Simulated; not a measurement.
# The gap of AgCl (Fm-3m): a ladder of methods and an error budget, part 3 of 3

Wanted: the gap of AgCl (Fm-3m) by functionals, hybrids and G0W0, carried to the basis limit, with what remains uncertain.

Density functionals, hybrids, G0W0, plane waves, PAW. Known limits of the many-body steps: not at the basis limit; d shell near the gap, gap tends to lie low; no spin-orbit coupling; coarse k mesh.

So far. Step 12 (G0W0, 6×6×6 mesh, 273 empty bands, screening to 200 eV): Against the run with 6×6×6 mesh, 127 empty bands, screening to 120 eV, the gap moves by +0.04 eV. Step 13 (G0W0@PBE, 4×4×4 mesh, 127 empty bands, screening to 120 …): Against the run with 6×6×6 mesh, 127 empty bands, screening to 120 eV, the gap moves by +0.0005 eV.

In doubt: masses and optical values from hybrid runs of this build are listed as unsure (steps 14, 17), which bears on the screening that GW takes from such a start; one-shot GW on d or f shells is unsure (steps 10, 11, 12, 13, 14, 15, 16, 17), so the values of those runs are not to be relied on.

### Step 14. G0W0@HSE06, 6×6×6 mesh, 127 empty bands, screening to 120 eV

The same correction from a different start measures what one shot leaves open.

This step: G0W0 on HSE06, plane waves, PAW.

The input, input.yaml:

```yaml
crystal:
  lattice:
    - [0.0, 2.7726629968, 2.7726629968]
    - [2.7726629968, 0.0, 2.7726629968]
    - [2.7726629968, 2.7726629968, 0.0]
  atoms:
    - { symbol: Ag, position: [0.0, 0.0, 0.0] }
    - { symbol: Cl, position: [0.5, 0.5, 0.5] }
kpoints:
  mp_grid: { grid: [6, 6, 6] }
hamiltonian:
  xc: hse06
scf:
  occupations: { method: fixed }
gw:
  n_empty_bands: 127
  ecut_chi: 120
  qp_bands: [v2, c2]
  qp_kpoints: band_edges
  screening: { model: contour_deformation }
```

Command:

```bash
$ dft run input.yaml --threads 3 --pin off --max-ram 92160MiB --backend cuda --events-out ev --progress --plain --runs-dir out --devices 1 --max-vram 13GiB
```

Numbers of over 12 decimals in the logs are rounded to 6 here.

Output:

```text
GPUs: using 1 of 1 available (devices: 1).
[...]
GPU FFT provider: cuFFT
GPU libraries: cuBLAS 13.8.2, cuFFT 12.4.0, cuSOLVER 12.3.4
Crystal: 2 atoms, lattice volume = 42.631 Å³
Basis set: ecut = 420 eV, 869 PW (Γ)
Bands: 17, of which v1, the nominal top of the filled ones, is band 13 counted from 1 (12 counted from 0)
Symmetry: 48 space group operations
[...]
k-points: 16 of 216
[...]
1    14     10.6191    -8.5856    -3.7964   -12.6140  0.8363    10.8514    10.8510  root
     1    15     17.5011    -6.4583    -4.2605   -10.9831  0.8195    17.7661    17.7654  root
[...]
12    12      4.7009   -35.5898     4.8251   -30.4732  0.7815     4.4083     4.4094  root
    12    13      4.7717   -35.7956     4.9288   -30.6235  0.7756     4.5276     4.5284  root
    12    14     11.1017    -7.2946    -4.1426   -11.7393  0.8408    11.4045    11.4038  root
    12    15     16.4506    -8.3589    -3.7099   -12.4135  0.8326    16.7966    16.7954  root
[key lines of the parts left out:]
Free energy (F): -8675.058453 eV
Fermi energy:    7.080083 eV
```

It took 45 s on 1 × NVIDIA H100 80GB HBM3 (shared by 6 runs) with 3 threads of AMD EPYC 7R13 (Zen 3), shared host; peak memory 1.4 GiB.

This step gave:

- bands summed: 140
- RPA ε∞ on this mesh (eigenvalues): 3.726, 3.726, 3.726
- plane waves in the screening matrix: 137
- G0W0 gap on the mesh: 2.810 eV
- k of the valence top: 0, 0, -0.5
- k of the conduction bottom: 0, 0, 0
- starting gap on the mesh: 2.411 eV
- least direct G0W0 gap on the computed points: 5.199 eV

Against the run with 6×6×6 mesh, 127 empty bands, screening to 120 eV on PBE, the gap moves by +0.77 eV, while the start moved by +1.50 eV.

### Step 15. G0W0@PBE, 6×6×6 mesh, 127 empty bands, screening to 120 eV, plasmon pole

A plasmon pole stands in for the full frequency dependence of the screening; this run shows what that costs in accuracy.

This step: G0W0 on PBE, plane waves, PAW.

input.yaml, as its differences from that of step 14:

```diff
@@ -11,3 +11,3 @@
 hamiltonian:
-  xc: hse06
+  xc: pbe
 scf:
@@ -19,2 +19,2 @@
   qp_kpoints: band_edges
-  screening: { model: contour_deformation }
+  screening: { model: godby_needs }
```

Output:

```text
GPUs: using 1 of 1 available (devices: 1).
[...]
GPU FFT provider: cuFFT
GPU libraries: cuBLAS 13.8.2, cuFFT 12.4.0, cuSOLVER 12.3.4
Crystal: 2 atoms, lattice volume = 42.631 Å³
Basis set: ecut = 420 eV, 869 PW (Γ)
Bands: 17, of which v1, the nominal top of the filled ones, is band 13 counted from 1 (12 counted from 0)
Symmetry: 48 space group operations
[...]
k-points: 16 of 216
[...]
1    15     16.9456    -6.8441    -4.6187   -11.9394  0.8231    17.4235    17.4222  root
[...]
12    12      6.1547   -35.4778     5.6043   -28.7091  0.7805     4.9805     4.9903  root
    12    13      6.2396   -35.5673     5.6846   -28.7568  0.7778     5.0952     5.1138  root
    12    14     10.4893    -7.6519    -4.2983   -12.4782  0.8298    11.0186    11.0173  root
    12    15     16.0766    -9.0092    -3.9839   -13.4017  0.8301    16.4862    16.4852  root
[key lines of the parts left out:]
SCF converged after 6 iterations
Free energy (F): -8670.890463 eV
Fermi energy:    8.112652 eV
```

It took 21 s on 1 × NVIDIA H100 80GB HBM3 (shared by 6 runs) with 3 threads; peak memory 1.2 GiB.

Numbers from this step:

* bands summed: 140
* plasmon-pole fit frequency: 29.00 eV
* RPA ε∞ on this mesh (eigenvalues): 4.960, 4.960, 4.960
* plane waves in the screening matrix: 137
* G0W0 gap on the mesh: 2.030 eV
* k of the valence top: 0, 0, -0.5
* k of the conduction bottom: 0, 0, 0
* starting gap on the mesh: 0.9111 eV
* least direct G0W0 gap on the computed points: 4.475 eV

Against the run with 6×6×6 mesh, 127 empty bands, screening to 120 eV, the gap moves by −0.013 eV.

### Step 16. G0W0@PBE, 6×6×6 mesh, 127 empty bands, screening to 120 eV, hard PAW files

Other atomic data (hard PAW) test the pseudisation: the cutoff goes from 420 to 660 eV, with the same valence electrons.

input.yaml, as its differences from that of step 15:

```diff
@@ -12,2 +12,3 @@
   xc: pbe
+  pseudopotentials: { kind: paw, source: dft }
 scf:
@@ -19,2 +20,2 @@
   qp_kpoints: band_edges
-  screening: { model: godby_needs }
+  screening: { model: contour_deformation }
```

Output:

```text
GPUs: using 1 of 1 available (devices: 1).
[...]
GPU FFT provider: cuFFT
GPU libraries: cuBLAS 13.8.2, cuFFT 12.4.0, cuSOLVER 12.3.4
Crystal: 2 atoms, lattice volume = 42.631 Å³
Basis set: ecut = 660 eV, 1639 PW (Γ)
Bands: 17, of which v1, the nominal top of the filled ones, is band 13 counted from 1 (12 counted from 0)
Symmetry: 48 space group operations
[...]
k-points: 16 of 216
[...]
1    15     17.6793    -6.8295    -4.6795   -11.9240  0.7809    18.0972    18.0943  root
[...]
12    12      6.8822   -35.4606     5.5777   -28.6914  0.7334     5.6508     5.6907  root
    12    13      6.9675   -35.5508     5.6783   -28.7402  0.7245     5.7940     5.8351  root
    12    14     11.2249    -7.6449    -4.3501   -12.4693  0.8092    11.7015    11.6991  root
    12    15     16.8090    -8.9856    -3.9992   -13.3800  0.7976    17.2060    17.2043  root
[key lines of the parts left out:]
SCF converged after 8 iterations
Free energy (F): -8685.747715 eV
Fermi energy:    8.841842 eV
```

Elapsed: 17 s, on 1 × NVIDIA H100 80GB HBM3 (shared by 6 runs) with 3 threads; peak memory 1.1 GiB.

This step gave:

```
bands summed                                 : 140
RPA ε∞ on this mesh (eigenvalues)            : 4.954, 4.954, 4.954
plane waves in the screening matrix          : 137
G0W0 gap on the mesh                         : 2.076 eV
k of the valence top                         : 0, 0, -0.5
k of the conduction bottom                   : 0, 0, 0
starting gap on the mesh                     : 0.9160 eV
least direct G0W0 gap on the computed points : 4.356 eV
```

Against the run with 6×6×6 mesh, 127 empty bands, screening to 120 eV, the gap moves by +0.03 eV.

### Step 17. G0W0@PBE0, 6×6×6 mesh, 127 empty bands, screening to 120 eV

This step: G0W0 on PBE0, plane waves, PAW.

input.yaml, as its differences from that of step 16:

```diff
@@ -11,4 +11,3 @@
 hamiltonian:
-  xc: pbe
-  pseudopotentials: { kind: paw, source: dft }
+  xc: pbe0
 scf:
```

Output:

```text
GPUs: using 1 of 1 available (devices: 1).
[...]
GPU FFT provider: cuFFT
GPU libraries: cuBLAS 13.8.2, cuFFT 12.4.0, cuSOLVER 12.3.4
Crystal: 2 atoms, lattice volume = 42.631 Å³
Basis set: ecut = 420 eV, 869 PW (Γ)
Bands: 17, of which v1, the nominal top of the filled ones, is band 13 counted from 1 (12 counted from 0)
Symmetry: 48 space group operations
[...]
k-points: 16 of 216
[...]
1    14     10.9458    -8.5587    -3.7138   -12.2660  0.8463    10.9393    10.9393  root
     1    15     17.8593    -6.4448    -4.1247   -10.6049  0.8312    17.8947    17.8947  root
[...]
12    12      4.2857   -35.5775     4.6491   -30.8605  0.7954     4.2178     4.2178  root
    12    13      4.3537   -35.7933     4.7523   -31.0187  0.7905     4.3313     4.3313  root
    12    14     11.4517    -7.2828    -4.0482   -11.3799  0.8504    11.5006    11.5006  root
    12    15     16.8006    -8.3550    -3.5941   -12.0527  0.8439    16.9043    16.9042  root
[key lines of the parts left out:]
Free energy (F): -8674.665824 eV
Fermi energy:    6.693608 eV
```

The job ended after 28 s (1 × NVIDIA H100 80GB HBM3 (shared by 6 runs) with 3 threads; peak memory 1.3 GiB; 32 s of CPU time).

Numbers from this step:

| Quantity | Value |
| --- | --- |
| bands summed | 140 |
| RPA ε∞ on this mesh (eigenvalues) | 3.503, 3.503, 3.503 |
| plane waves in the screening matrix | 137 |
| G0W0 gap on the mesh | 3.032 eV |
| k of the valence top | 0, 0, -0.5 |
| k of the conduction bottom | 0, 0, 0 |
| starting gap on the mesh | 3.106 eV |
| least direct G0W0 gap on the computed points | 5.425 eV |

Against the run with 6×6×6 mesh, 127 empty bands, screening to 120 eV on HSE06, the gap moves by +0.22 eV, while the start moved by +0.69 eV.

### Step 18. The ladder

Times are wall times on 1 × NVIDIA H100 80GB HBM3 (shared by 6 runs) with 3 threads of AMD EPYC 7R13 (Zen 3), shared host, good to a factor of about two. G0W0 rows are gaps on the mesh, lowered by the amount that the mesh misses the start's edges, a rough step that assumes the same correction there.

| level | gap (eV) | least direct gap (eV) | time |
| --- | --- | --- | --- |
| PBE | 0.91 | 3.01 | 10 s |
| LDA | 0.61 | 2.75 | 4.8 s |
| PBE+SOC | 0.87 | 2.96 | 5.8 s |
| r2SCAN | 1.48 | 3.59 | 9.7 s |
| HSE06 | 2.42 | 4.55 | 12 s |
| PBE0 | 3.12 | 5.27 | 9.4 s |
| DDH-PBE0 | 2.63 | 4.78 | 17 s |
| G0W0@PBE (44 empty bands) | 1.94 | - | 14 s |
| G0W0@PBE (127 empty bands) | 2.04 | - | 14 s |
| G0W0@PBE (273 empty bands) | 2.09 | - | 30 s |
| G0W0@PBE (127 empty bands, 4×4×4) | 2.04 | - | 12 s |
| G0W0@HSE06 (127 empty bands) | 2.81 | - | 45 s |
| G0W0@PBE (127 empty bands, plasmon pole) | 2.03 | - | 21 s |
| G0W0@PBE (127 empty bands, hard PAW) | 2.08 | - | 17 s |
| G0W0@PBE0 (127 empty bands) | 3.03 | - | 28 s |

### Step 19. Adding up the best estimate

| term | eV | running total (eV) |
| --- | --- | --- |
| G0W0 on the mesh, top rung | 2.086 | 2.086 |
| to the limit, by a line in one over the bands through the two top rungs | +0.040 | 2.126 |
| spin-orbit change, from PBE | −0.042 | 2.084 |

Changes that are not added in, each against a run with equal bands and cutoff:

| change | eV |
| --- | --- |
| the coarser 4×4×4 mesh (change of the correction alone) | +0.004 |
| start HSE06 | +0.77 |
| plasmon pole in place of full frequency | −0.01 |
| hard PAW files | +0.03 |
| start PBE0 | +0.99 |

### Step 20. Summary of results

| Item | Value |
| --- | --- |
| PBE gap | 0.91 eV, indirect |
| HSE06 | 2.42 eV |
| PBE0 | 3.12 eV |
| DDH-PBE0 | 2.63 eV |
| G0W0, top rung on the mesh | 2.09 eV |
| best estimate, G0W0@PBE with spin-orbit change | 2.08 eV |
| GW settings of the top rung | 6×6×6 mesh, 273 empty bands, screening to 200 eV |
| known limits | one-shot GW, static lattice; d shell near the gap, gap tends to lie low; coarse k mesh |

The best estimate for G0W0@PBE is 2.08 eV, indirect by PBE+SOC, against 0.87 eV at the start (both with spin-orbit coupling). The pair of rungs below gives a limit −0.01 eV away. Of the changes left open the largest, +0.99 eV, comes from starting at PBE0. Among the functionals HSE06 comes nearest: +0.29 eV from the estimate without its spin-orbit term (2.13 eV). That ranking leans on the start chosen for G0W0. The RPA ε∞ on the GW mesh averages 4.9 against 5.1 from perturbation theory, which takes a denser mesh of its own and holds the xc response as well. All runs took 4.4 min, 68 % of it in G0W0. The 6×6×6 mesh is coarse for this cell (its supercell is 24 Å along the shortest edge). The RPA ε∞ on it, from the PBE start, is 4.95; such meshes misread the long-range screening, most where the gap is narrow. A d shell, filled or nearly so, lies near the gap. One-shot GW converges very slowly in bands there, not always from below, and on a semilocal start the gap tends to come out low; starts rich in exact exchange can overshoot instead.

[Paths, hosts, dates, memory and timing lines, banners, echoed tables and standing remarks are left out of the program output.]

[Logs are printed without paths, hosts, clocks, repeated set-up lines and the standing remarks that a program may print on its own settings, such as how far it seeks lower states.]

[Runs of the session that timed out or met a known fault of the program may be left out.]

[Cells called generated may have been cut or substituted from an entry of the Crystallography Open Database or the Materials Project.]

[Hosts, paths, dates, database ids (printed as entryN), source tags and the programs' standing remarks are cut or masked in the printed files.]
